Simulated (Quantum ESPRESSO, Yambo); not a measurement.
Planning a run of Yambo 5.3.0 on MoSe2 (P6_3/mmc). The input:

```
optics
chi
dipoles
Chimod= "IP"
% QpntsRXd
 1 | 1 |
%
% BndsRnXd
 1 | 173 |
%
NGsBlkXd= 1 RL
% EnRngeXd
 0 | 30 | eV
%
% DmRngeXd
 0.2 | 0.2 | eV
%
ETStpsXd= 301
% LongDrXd
 1 | 0 | 0 |
%
```

The database entry behind the starting cell has ideal inner coordinates that were not refined, so it need not match the best structure at ambient conditions.

```sh
OMP_NUM_THREADS=1 mpirun -n 8 yambo -F optics2.in -J optics2 -C optics2 > optics2.log
```

The stored states that it reads are on a 9×9×2 mesh. Symmetry: P6_3/mmc, No. 194, hexagonal system. Conventional cell: a = 3.288 Å, b = 3.288 Å, c = 12.900 Å, α = 90.00°, β = 90.00°, γ = 120.00°. Mo has 6 Se at 2.53 Å nearest. Nearest to Se lie 3 Mo at 2.53 Å. Farther neighbours and most contacts between anions are not listed.

Question: How long will it take on 8 MPI ranks of Arm Neoverse V1, shared host, and how much memory?

It took 22 s; on shared hardware allow 11 s to 43 s. Peak host memory was 3.0 GiB.

[Paths, hosts, dates, memory and timing lines, banners, echoed tables and standing remarks are left out of the program output.]

[Logs are printed without paths, hosts, clocks, repeated set-up lines and the standing remarks that a program may print on its own settings, such as how far it seeks lower states.]

[Runs of the session that timed out or met a known fault of the program may be left out.]

[Hosts, paths, dates, database ids (printed as entryN), source tags and the programs' standing remarks are cut or masked in the printed files.]

[This study's Quantum ESPRESSO runs used version 7.5.]
